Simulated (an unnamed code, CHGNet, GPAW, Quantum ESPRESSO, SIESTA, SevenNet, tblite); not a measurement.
## P3N5 (Imm2) (96 atoms): one structure in several programs

How near do other programs and methods come to a plane-wave reference for P3N5 (Imm2) (96 atoms)? A plane-wave run serves as the reference.

Program: Quantum ESPRESSO 7.5. Level of theory: Kohn-Sham DFT, PBE, SSSP efficiency 1.3.0 pseudopotentials, plane waves. Results are calculated unless marked as measured.

### Step 1. Starting point

The cell holds 96 atoms: 36 P and 60 N. Its edges and angles: a = 7.839 Å, b = 12.872 Å, c = 8.801 Å, α = 90.0°, β = 90.0°, γ = 90.0°. It derives from P3N5 (Imm2), repeated 3×1×2. P3N5, space group Imm2, structure from the Crystallography Open Database, 3 x 1 x 2 conventional cells; positions as listed. Then every atom was moved at random, 0.02 Å r.m.s. a Cartesian component.

### Step 2. Reference: Quantum ESPRESSO, plane waves

Input file pw.in:

```
&control
  calculation = 'scf'
  pseudo_dir = './pseudo'
  outdir = './tmp'
  disk_io = 'none'
  tprnfor = .true.
  tstress = .true.
/
&system
  ibrav = 0
  nat = 96
  ntyp = 2
  ecutwfc = 60
  ecutrho = 480
  nosym = .true.
  occupations = 'smearing'
  smearing = 'fd'
  degauss = 0.003675
/
&electrons
  conv_thr = 4.8e-07
  electron_maxstep = 100
  mixing_beta = 0.2
  mixing_mode = 'local-TF'
  diagonalization = 'david'
/
ATOMIC_SPECIES
P 30.974 P.upf
N 14.007 N.upf
CELL_PARAMETERS angstrom
7.83930 0.00000 0.00000
0.00000 12.87210 0.00000
0.00000 0.00000 8.80060
ATOMIC_POSITIONS crystal
P 0.99881 0.32021 0.26868
P 0.00218 0.68041 0.26958
P 0.16772 0.81976 0.02129
P 0.16417 0.18182 0.01962
P 0.00264 0.00269 0.34261
P 0.16467 0.49899 0.08881
N 0.16538 0.39460 0.20852
N 0.16643 0.60650 0.21281
N 0.00025 0.89467 0.45687
N 0.99612 0.10473 0.45742
N 0.16904 0.99994 0.23908
N 0.99641 0.50384 0.49418
[... 80 atom lines left out ...]
N 0.66704 0.22313 0.64134
N 0.66921 0.77413 0.63792
N 0.83343 0.72904 0.89243
N 0.83163 0.27508 0.89143
K_POINTS gamma
```

Command:

```sh
$ OMP_NUM_THREADS=1 mpirun -np 4 pw.x -in pw.in > output.txt
```

What it wrote:

```text
Program PWSCF
     gamma-point specific algorithms are used
     one sub-group per band group will be used
     scalapack distributed-memory algorithm (size of sub-group:  2*  2 procs)
     Parallelization info
     sticks:   dense  smooth     PW     G-vecs:    dense   smooth      PW
     Min        3440    1720    430               266050    94040   11758
     Max        3444    1723    432               266056    94046   11760
     Sum       13767    6887   1723              1064209   376173   47035
     bravais-lattice index     =            0
     lattice parameter (alat)  =      14.8141  a.u.
     unit-cell volume          =    5992.8799 (a.u.)^3
     number of atoms/cell      =           96
     number of atomic types    =            2
     number of electrons       =       480.00
[... lines left out ...]
     scf convergence threshold =      4.8E-07
[... lines left out ...]
     number of k points=     1  Fermi-Dirac smearing, width (Ry)=  0.0037
[... lines left out ...]
     total energy              =   -1720.48072153 Ry
[... lines left out ...]
     total energy              =   -1714.22922576 Ry
[... lines left out ...]
     total energy              =   -1717.23989607 Ry
[... lines left out ...]
     total energy              =   -1717.56672982 Ry
[... lines left out ...]
     total energy              =   -1717.56672969 Ry
[... lines left out ...]
          k = 0.0000 0.0000 0.0000 ( 23518 PWs)   bands (ev):
   -11.4487 -11.1477 -10.6821 -10.6757 -10.4899 -10.1982 -10.1707  -9.6861
    -9.5675  -9.3746  -9.3151  -9.2737  -9.1644  -9.1013  -9.0233  -9.0016
    -8.9610  -8.8505  -8.7915  -8.7362  -8.6729  -8.4690  -8.4466  -8.3236
[...]
15.8336  15.8495  15.8783  15.9577  16.0122  16.1487  16.2210  16.3000
    16.3251  16.3659  16.4865  16.5475  16.5687  16.6545  16.7391  16.7539
     the Fermi energy is    11.5503 ev
!    total energy              =   -1717.56673010 Ry
     estimated scf accuracy    <       0.00000021 Ry
     smearing contrib. (-TS)   =      -0.00000000 Ry
     internal energy E=F+TS    =   -1717.56673010 Ry
     The total energy is F=E-TS. E is the sum of the following terms:
     one-electron contribution =     -89.94356058 Ry
     hartree contribution      =     365.97692782 Ry
     xc contribution           =    -499.97641406 Ry
     ewald contribution        =   -1493.62368327 Ry
     convergence has been achieved in  23 iterations
     Forces acting on atoms (cartesian axes, Ry/au):
     atom    1 type  1   force =     0.04896688   -0.06897521    0.09020872
     atom    2 type  1   force =    -0.01763245    0.04450336    0.10393698
     atom    3 type  1   force =    -0.03122253   -0.10136636    0.06968350
[...]
atom   95 type  2   force =    -0.00471370   -0.10008359   -0.09727593
     atom   96 type  2   force =     0.02463064    0.04952237   -0.06405366
     Total force =     0.865981     Total SCF correction =     0.000577
     Computing stress (Cartesian axis) and pressure
          total   stress  (Ry/bohr**3)                   (kbar)     P=       79.96
   0.00096175   0.00002608   0.00009579          141.48        3.84       14.09
   0.00002608   0.00052155   0.00002912            3.84       76.72        4.28
   0.00009579   0.00002912   0.00014739           14.09        4.28       21.68
     Message from routine punch:
     Nothing written, as per user request (disk_io='none')
```

It took 3.7 min on 4 MPI ranks of Arm Neoverse V2, shared host; peak memory 3.2 GiB.

Banners, paths, timers and routine set-up lines are dropped from the logs unmarked, and long logs keep their key lines alone; longer cuts are marked.

Numbers from this run:

* r.m.s. force component: 1.312 eV/Å
* longest force: 3.931 eV/Å
* pressure: 7.996 GPa
* gap (highest filled to lowest empty level): 2.542 eV

### Step 3. The ladder

The programs:
- CHGNet: machine-learned potential, published weights.
- GPAW 26.7.0: PAW with atomic orbitals (LCAO), plane waves or a real-space grid of spacing h.
- SIESTA 5.4.2: numerical atomic orbitals, whose automatically made sets are far from complete, with PseudoDojo norm-conserving potentials that we converted to its format (checked against plane waves on the same files for H, C, O, Si, Ge and Ca alone); labels give functional, basis size, energy shift and mesh cutoff.
- SevenNet: machine-learned potential, published weights.
- tblite 0.8.0: extended tight binding, driven from Python.

All use the same cell and atoms; the electronic-structure runs use the same k-mesh, and an electronic temperature of 580 K (0.05 eV) where levels are smeared.

Differences are against the plane-wave reference, forces as r.m.s. over components; share is that over the reference's r.m.s. force, slope the least-squares factor from reference forces to these. Total energies of different programs have different zeros and aren't compared.

```
                                                 run  Δ force, r.m.s. (meV/Å)  share (%)  slope  Δ pressure (GPa)  Δ gap (eV)  cores  CPU time  memory (GiB)
                                           reference                        -          -      -                 -           -      4    15 min           3.2
                             CHGNet r2SCAN potential                      289       22.0  0.910             -9.92           -      1         -             -
                        GPAW PBE, LCAO dzp, h 0.18 Å                      277       21.1  1.065                 -     -0.0904      2         -             -
               GPAW PBE, LCAO dzp, h 0.28 Å (coarse)                     1638        125  0.920                 -      -0.112      1         -             -
           GPAW PBE, LCAO sz(dzp), h 0.18 Å (coarse)                     1546        118  1.248                 -       0.242      1         -             -
                              GPAW PBE, grid h 0.2 Å                      105       8.02  1.016                 -      0.0024      2         -             -
         SIESTA PBE, DZP, shift 0.01 Ry, mesh 500 Ry                      154       11.7  1.053              4.30      -0.193      4         -             -
SIESTA PBE, DZP, shift 0.04 Ry, mesh 500 Ry (coarse)                      157       12.0  1.045             -11.5     -0.0796      2         -             -
                                SevenNet 0 potential                      399       30.4  0.910             -1.29           -      1         -             -
                             SevenNet l3i5 potential                      137       10.5  0.944             -2.66           -      1         -             -
                                     tblite GFN1-xTB                      745       56.8  0.713              9.98           -      1         -             -
                                     tblite GFN2-xTB                      626       47.7  0.735             -1.63           -      1         -             -
```

Rows marked coarse were listed beforehand as settings not expected to be converged; some can still land near the reference.

CPU time is summed over cores on a shared host, where runs went side by side, so it is rough. Memory under MPI is the largest rank's times the ranks.

Mean charges by element (e), by run and scheme:

```
                                        run     scheme      P      N
SIESTA PBE, DZP, shift 0.01 Ry, mesh 500 Ry  Hirshfeld  +0.37  -0.22
                            tblite GFN1-xTB   Mulliken  +0.42  -0.25
                            tblite GFN2-xTB   Mulliken  +0.48  -0.29
```

Within one program, basis, potentials and functional, energies share a zero. Each run against its twin at the usual cutoff or grid and solver:

```
                         run                twin  Δ energy (meV/atom)  Δ force, r.m.s. (meV/Å)
GPAW PBE, LCAO dzp, h 0.28 Å  LCAO dzp, h 0.18 Å                  888                     1607
```

### Step 4. Summary of results

```json
{
 "reference r.m.s. force component": "1.31 eV/Å",
 "nearest in forces": "GPAW PBE, grid h 0.2 Å, 8.0 %",
 "farthest in forces": "GPAW PBE, LCAO dzp, h 0.28 Å (coarse), 125 %"
}
```

**Reading.** PBE on plane waves or a grid with other potentials, cutoffs or grids, coarse settings apart, differs from the reference by 8.0 % (GPAW PBE, grid h 0.2 Å) of the r.m.s. force; potentials, valence shells or grid differ, and the table alone doesn't part them. The PBE runs in local orbitals, coarse settings apart, differ by 12 % (SIESTA PBE, DZP, shift 0.01 Ry, mesh 500 Ry) to 21 % (GPAW PBE, LCAO dzp, h 0.18 Å); basis, grid and potentials can all enter. Tight binding differs by 48 % (tblite GFN2-xTB) to 57 % (tblite GFN1-xTB); it is another model, with fitted parameters of its own, and the xTB methods hold dispersion. Machine-learned potentials differ by 10 % (SevenNet l3i5 potential) to 30 % (SevenNet 0 potential); they were trained on other programs' data, some at another functional. Runs with settings chosen to be coarse differ by 12 % (SIESTA PBE, DZP, shift 0.04 Ry, mesh 500 Ry) to 125 % (GPAW PBE, LCAO dzp, h 0.28 Å), their programs' other errors included. At the same functional, gaps differ from the reference's 2.54 eV by between -0.19 and +0.24 eV. These are spacings on the run's k-points, which needn't hold the band edges. In pressure, SIESTA PBE, DZP, shift 0.04 Ry, mesh 500 Ry misses by -11.5 GPa, at the same functional. Charges hang on model, scheme and program or settings: among these rows the mean for P runs from +0.37 to +0.48 e. In the reference: filled and empty levels are parted by 2.54 eV on the run's k-points; the mesh holds the band edges only if they fold onto it, so the gap at this level can be narrower or closed, while semilocal functionals tend to narrow gaps against experiment. Periodic xTB results under one method name differ between programs and library versions. The reference's pressure holds the uncorrected Pulay stress of its 60 Ry basis, so small pressure differences, and their order, may be the reference's own error. Machine-learned potentials mimic data converged in k, so the reference's own k-point error enters their differences. The reference's stress is far from hydrostatic: its diagonal is 14.1, 7.7, 2.2 GPa, compression counted positive. The reference's pressure of 8.0 GPa belongs to a cell and atoms that aren't relaxed at this level. The electronic-structure runs sample only Γ, in a cell whose shortest periodic width is 8 Å.

[Also dropped from logs without a mark: logging warnings of Python, and SIESTA's first energy breakdown and zero terms.]

[Logs are printed without paths, hosts, clocks, repeated set-up lines and the standing remarks that a program may print on its own settings, such as how far it seeks lower states.]

[Hosts, paths, dates, database ids (printed as entryN), source tags and the programs' standing remarks are cut or masked in the printed files.]
